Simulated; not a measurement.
# CdS (P6_3mc): Cd_i (6-fold void), q = −1, part 2 of 2

How does the lattice of CdS (P6_3mc) respond to Cd_i (6-fold void) at charge −1, and which states lie at the filling edge? The model is a cell of 72 host atoms with 1 Cd put in.

Plane-wave PAW DFT, r2SCAN; relaxation and single points of a defect supercell at fixed charge in a uniform background.

So far: The starting structure; Relaxing the atoms, r2SCAN.

## 3. Levels and charges at this geometry

Level of this step: plane-wave PAW DFT, r2SCAN; single point of a charged defect supercell on the structure relaxed with r2SCAN; PAW set soft_1.

The relaxed structure is kept and the sampling changed to a 2×2×2 shifted mesh. This run also reports how far each state near the gap is spread, and the spin density at the nuclei.

The sampling is now a 2×2×2 shifted mesh.

Input file qm1_M1.point/input.yaml:

```yaml
crystal:
  checkpoint: "../qm1_M1.relax.run"
  host: checkpoint
total_charge: -1
basis:
  ecutwfc: 500
  xc_grid: 2
hamiltonian:
  xc: r2scan
  pseudopotentials: { kind: paw, paw: { folder: soft_1 } }
kpoints:
  mp_grid: { grid: [2, 2, 2], shift: [0.5, 0.5, 0.5] }
magnetization:
  spin_polarized: true
  initial_magnetization: 1
  spin_locking: { lock_magnetization: hard }
scf:
  occupations: { method: fermi_dirac, width: 0.01 }
  max_iter: 80
output:
  forces: true
  eigenvalues: true
  charged_corrections:
    epsilon: [6.29, 6.29, 6.38]
    static_epsilon: [9.82, 9.82, 10.49]
    defect_position: [0.666667, 0.666667, 0.09425]
  eigenstates: { localisation: true }
  populations: true
  efg: {}
checkpoint:
  read: "../qm1_M1.relax.run"
  write: "../qm1_M1.point.run"
  compress: false
  write_wavefunctions: false
  write_every: 100000
```

Run with:

```sh
> dft run input.yaml --threads 6 --pin off --max-ram 37683MiB --backend cuda --events-out ev --progress --plain --runs-dir out
```

Numbers of over 12 decimals in the logs are rounded to 6 here.

The log of the run:

```text
[...]
crystal.checkpoint: the structure is that of <dir>, a `relax` run, at its step 6: its result, under r2scan at a charge of -1 e; 73 atoms read, 0 with a starting moment; crystal.structure_sha256 for this input is
Cd: output.efg is read without spin–orbit coupling, which moves field gradients at and beside such atoms by some per cent and up to a factor of two; PAW files take it under magnetization.noncollinear and magnetization.spin_orbit
[...]
concurrent solve slots: 4 of 6 are kept, ahead of what memory takes: no pass of the eigensolver takes more rounds on 4
[...]
GPU FFT provider: cuFFT
GPU libraries: cuBLAS 13.8.2, cuFFT 12.4.0, cuSOLVER 12.3.4
Crystal: 73 atoms, lattice volume = 1829.072 Å³
Basis set: ecut = 500 eV, 46549 PW (Γ), exchange–correlation on 192×192×200 points (8 copies of the dense FFT grid, shifted against one another)
Bands: 575, of which v1, the nominal top of the filled ones, is band 479 counted from 1 (478 counted from 0)
Symmetry: 1 space group operations
[...]
k-points: 4 of 8 (time reversal used)
[...]
Stability of the state it starts from, as read at its close in the collinear treatment: not read, because the mixer in use, unlike msr1, does not test its closes by its own steps (another_mixer); its run was given moments
Starting moments: Σ|m| = 1 μB on 73 of 73 sites; this step starts from the density that it was given
[...]
GPU buffer pool allocated for 921600 grid points (all kernels)
[...]
SCF iter  11: F=-338581.067552 eV  HF=-338581.067552 eV  |F-HF|=1.33e-8  |Δ(HF+E_count)|=   1.22e-7  Δρ=4.54e-7 (↑4.54e-7 ↓4.42e-7)  dr2=1.36e-8  dr2_τ=1.25e-10  dr2_m=1.77e-10  M=1.000 μB ∫|m|=1.032 μB  ethr=4.10e-12  ⟨swp⟩=4.0  Hψ=12711  notcnv=0
SCF 1 converged in 11 iterations: F = -338581.067552 eV  dr2 = 1.36e-8
[...]
this state was not tested for a lower state beside it, because the mixer in use, unlike msr1, does not test its closes by its own steps (another_mixer; see scf.mixing.algorithm and scf.lower_state_search)
SCF converged after 11 iterations
Magnetization: 1.0000 μB (479.0000 up, 478.0000 down)
Absolute magnetization: 1.0416 μB (∫|ρ↑−ρ↓|, with the PAW one-centre terms)
[...]
Per-site moments (μB) at R_I (Å): [(0.00483688, 1.046546), (0.00513731, 1.047451), (0.00961421, 1.044649), [... 70 left out ...]
Free energy (F): -338581.067552 eV
[...]
Internal energy: -338581.067552 eV  (E = F + TS)
E sigma→0 (E₀):  -338581.067552 eV
Fermi energy:    9.110568 (↑ 9.445099, ↓ 8.574869) eV
[...]
--- Forces (eV/Å), atoms counted from 1 ---
  atom   1  Cd    -0.01293897     0.00786474     0.02348323
  atom   2  Cd     0.00511502    -0.01289811     0.01110874
  [... 30 atoms left out ...]
  atom  33  Cd    -0.01870289     0.00186646     0.04108682
  atom  34  Cd    -0.01659554    -0.01095639     0.01092113
  [... 1 atom left out ...]
  atom  36  S      0.06848743    -0.01299122    -0.11635930
  [... 4 atoms left out ...]
  atom  41  Cd    -0.02905153     0.00355537     0.02839766
  [... 16 atoms left out ...]
  atom  58  Cd     0.04832325    -0.02381966     0.02171225
  [... 1 atom left out ...]
  atom  60  S     -0.02754790     0.04995588    -0.05668844
  [... 4 atoms left out ...]
  atom  65  Cd    -0.00940094     0.00105334     0.04703302
  atom  66  Cd     0.00733077     0.01554869     0.00023352
  [... 1 atom left out ...]
  atom  68  S      0.06832998    -0.05047824    -0.07962195
  [... 4 atoms left out ...]
  atom  73  Cd    -0.01275985     0.00199029     0.05903294
  max |Σ_I F_I| component: 8.10e-4 eV/Å
--- PAW observables at the nuclei: V_zz in 10²¹ V/m², potentials from the cell's mean, atoms counted from 1 ---
  [... 64 lines on atoms farther from the defect left out ...]
  atom  33  Cd V_zz =    -3.016083   η = 0.1946   by run symmetry: allowed
            electrostatic potential = -7704.187674 V   contact ρ = 1092710.285690 e/Å³   contact ρ_s (e/Å³): all electrons +1.400722, valence +1.390519
  atom  34  Cd V_zz =    -7.222237   η = 0.8157   by run symmetry: allowed
[...]
atom  36  S  V_zz =    -1.773106   η = 0.9540   by run symmetry: allowed
[...]
atom  41  Cd V_zz =    -2.856511   η = 0.3603   by run symmetry: allowed
[...]
atom  58  Cd V_zz =    -6.627624   η = 0.9843   by run symmetry: allowed
[...]
atom  60  S  V_zz =    +1.808831   η = 0.6906   by run symmetry: allowed
[...]
atom  65  Cd V_zz =    -2.957758   η = 0.1728   by run symmetry: allowed
[...]
atom  66  Cd V_zz =    -7.101991   η = 0.8231   by run symmetry: allowed
[...]
atom  68  S  V_zz =    +1.725360   η = 0.9829   by run symmetry: allowed
[...]
atom  73  Cd V_zz =    +1.091059   η = 0.1799   by run symmetry: allowed
[...]
F Makov-Payne    = n/a  (the rows are of the electrons' constant alone; dft place-levels tells what screens the charge)
[...]
--- Band table (eV; the first three rows and the last of 8) ---
[...]
[... further k-points left out ...]
--- Löwdin populations: 73 sites ---
  site symbol       q [e]    m [muB]
     0     Cd     18.7215     0.0204
     1     Cd     18.7187     0.0205
  [... 30 atoms left out ...]
    32     Cd     18.7387     0.0150
    33     Cd     18.7663     0.0114
  [... 1 atom left out ...]
    35      S      7.1359     0.0123
  [... 4 atoms left out ...]
    40     Cd     18.7340     0.0115
  [... 16 atoms left out ...]
    57     Cd     18.7570     0.0062
  [... 1 atom left out ...]
    59      S      7.1349     0.0135
  [... 4 atoms left out ...]
    64     Cd     18.7406     0.0156
    65     Cd     18.7650     0.0110
  [... 1 atom left out ...]
    67      S      7.1342     0.0123
  [... 4 atoms left out ...]
    72     Cd     19.5292     0.0591
  spilling = 0.007224 (of n_electrons = 957.000000)
```

Wall time 43 s (1 × NVIDIA H100 80GB HBM3 with 6 threads of AMD EPYC 7R13 (Zen 3), shared host); peak memory 6.1 GiB; 3.4 min of CPU time.

Under r2SCAN at a 2×2×2 shifted mesh the largest force component on this structure is 0.12 eV/Å, so it isn't at rest in these settings.

From eigenstates.tsv, first k-point; energies on the run's zero. The participation number counts the atoms that a state is spread over, of 73; bands count from 0.

| spin | band | energy (eV) | occupation | participation | largest share on | share |
| --- | --- | --- | --- | --- | --- | --- |
| down | 472 | 6.106 | 1.00 | 46.4 | S23 | 0.04 |
| down | 473 | 6.127 | 1.00 | 46.2 | S48 | 0.04 |
| down | 474 | 6.138 | 1.00 | 49.8 | S64 | 0.04 |
| down | 475 | 6.281 | 1.00 | 51.2 | S7 | 0.03 |
| down | 476 | 6.321 | 1.00 | 50.3 | S48 | 0.03 |
| down | 477 | 8.191 | 1.00 | 8.8 | Cd73 | 0.29 |
| down | 478 | 9.295 | 0.00 | 69.5 | Cd73 | 0.03 |
| down | 479 | 9.745 | 0.00 | 57.2 | Cd57 | 0.04 |
| down | 480 | 9.822 | 0.00 | 50.9 | Cd33 | 0.05 |
| down | 481 | 10.027 | 0.00 | 35.4 | Cd65 | 0.07 |
| down | 482 | 10.104 | 0.00 | 44.5 | Cd34 | 0.07 |
| up | 473 | 6.116 | 1.00 | 46.5 | S48 | 0.04 |
| up | 474 | 6.127 | 1.00 | 49.8 | S64 | 0.04 |
| up | 475 | 6.270 | 1.00 | 51.2 | S7 | 0.03 |
| up | 476 | 6.310 | 1.00 | 50.3 | S48 | 0.03 |
| up | 477 | 8.144 | 1.00 | 8.7 | Cd73 | 0.29 |
| up | 478 | 9.263 | 1.00 | 69.6 | Cd73 | 0.03 |
| up | 479 | 9.720 | 0.00 | 57.7 | Cd57 | 0.04 |
| up | 480 | 9.796 | 0.00 | 51.2 | Cd33 | 0.05 |
| up | 481 | 10.002 | 0.00 | 35.8 | Cd65 | 0.07 |
| up | 482 | 10.078 | 0.00 | 43.6 | Cd34 | 0.08 |
| up | 483 | 10.177 | 0.00 | 58.4 | Cd73 | 0.03 |

Löwdin populations of the atoms near the centre, and their excess over far atoms of the same element, which can also hold differences between inequivalent host sites (the log counts sites from 0):

| atom | distance from the centre (Å) | electrons | excess |
| --- | --- | --- | --- |
| Cd73 | 0.12 | 19.529 | 0.810 |
| Cd34 | 2.77 | 18.766 | 0.047 |
| Cd66 | 2.78 | 18.765 | 0.046 |
| Cd58 | 2.80 | 18.757 | 0.038 |
| S60 | 2.88 | 7.135 | 0.011 |
| S36 | 2.89 | 7.136 | 0.012 |
| S68 | 2.89 | 7.134 | 0.010 |
| Cd65 | 3.24 | 18.741 | 0.021 |

The atoms' spheres hold 0.49 of the 1 μB, none over 0.03 μB.

Contact couplings A = (2/3) μ0 ge μB gN μN ρs / (2S h), for each element's most abundant magnetic isotope:

| atom | isotope | distance from the centre (Å) | contact spin density (e/Å³) | A (MHz) |
| --- | --- | --- | --- | --- |
| Cd73 | 111Cd | 0.12 | 6.97 | -983.2 |
| Cd2 | 111Cd | 6.48 | 1.85 | -261.0 |
| Cd1 | 111Cd | 6.69 | 1.78 | -251.5 |
| Cd5 | 111Cd | 7.88 | 1.78 | -251.3 |
| Cd6 | 111Cd | 8.44 | 1.76 | -248.0 |
| Cd13 | 111Cd | 6.68 | 1.70 | -240.0 |
| Cd53 | 111Cd | 6.68 | 1.68 | -236.9 |
| Cd10 | 111Cd | 6.48 | 1.64 | -231.5 |
| Cd50 | 111Cd | 6.48 | 1.62 | -229.1 |
| Cd30 | 111Cd | 7.30 | 1.60 | -226.4 |

From the caveats of place-levels on the r2SCAN run of this state at a 2×2×2 shifted mesh, each cut to its opening words:

- charge −1 (1 μB): it parts from the run at its places by a charge that spreads by about 4.7 Å along one vector (1.9 Å or more is wide), by its potential at epsilon [6.29, 6.29, [...]
- charge −1 (1 μB): a band-filling correction moves a carrier to the host's band edge, which changes its energy by -1.039 eV
- charge −1 (1 μB): its displacements don't fall off away from the defect: farther atoms stand 0.046 Å off the host's places
- charge −1 (1 μB): its moments are held at its close (magnetization.spin_locking), by a field of 0.155 eV a Bohr magneton, and its energy and levels are of the state that this [...]
- charge −1 (1 μB): flagged: stability check not made

## 4. Summary of results

```json
{"charge": "−1", "total moment": "1.00 μB, locked in the input", "energy gained in the first finished relaxation of this state as set up": "1.34 eV, from the start as set up", "largest displacement from the places given at the start": "0.17 Å", "neighbours of Cd73": "S 2.83, Cd 2.83, S 2.84, S 2.84, Cd 2.84, Cd 2.85 Å", "states at the filling edge": "highest filled above lowest empty"}
```

In words: At charge −1 the cell relaxes by 1.34 eV from its start (a figure that depends in part on that start) in its first finished relaxation; after the last one (r2SCAN) atoms stand up to 0.17 Å from the places given at the start. place-levels (r2SCAN) holds charge −1 at 1 μB, and puts (0/−1) at 1.65 eV (with band filling) (no change of the lowest state) above the valence top, with a gap of 1.63 eV. The energy fell by 1.343 eV from the randomly displaced start; against the sites as typed, S36 ends farthest off, by 0.17 Å, once the mean shift is taken out. Against a neutral run at the same places, place-levels reads the difference in charge as wide (4.68 Å where it is widest against the cell, wide from 1.87 Å); the carrier so read can be that of either run. Under r2SCAN at a 2×2×2 shifted mesh, the highest filled level lies above the lowest empty one, over k-points or spin channels, under a smearing of 0.01 eV. Under r2SCAN at a 2×2×2 shifted mesh, the place-levels run that reads this state adds a band-filling term of -1.04 eV, which it does where it finds carriers beyond a band edge of the host. Under r2SCAN the spin or a carrier reads as spread out; as far as it is, those hyperfine couplings shrink as the cell grows and aren't those of a centre alone. Limits: r2SCAN makes the gap too small and tends to spread out bound carriers; spin–orbit coupling, which can matter with heavy atoms, is left out; force components of up to 0.12 eV/Å remain in a run at the final settings.

[Logs are printed without paths, hosts, clocks, repeated set-up lines and the standing remarks that a program may print on its own settings, such as how far it seeks lower states.]

[Hosts, paths, dates, database ids (printed as entryN), source tags and the programs' standing remarks are cut or masked in the printed files.]

[A defect's name tells the site on which it was built; relaxed atoms can leave that site.]

[For some hosts the program warned that the k-mesh of the response run may be too coarse for force constants and the static dielectric constant; such warnings are not shown here.]
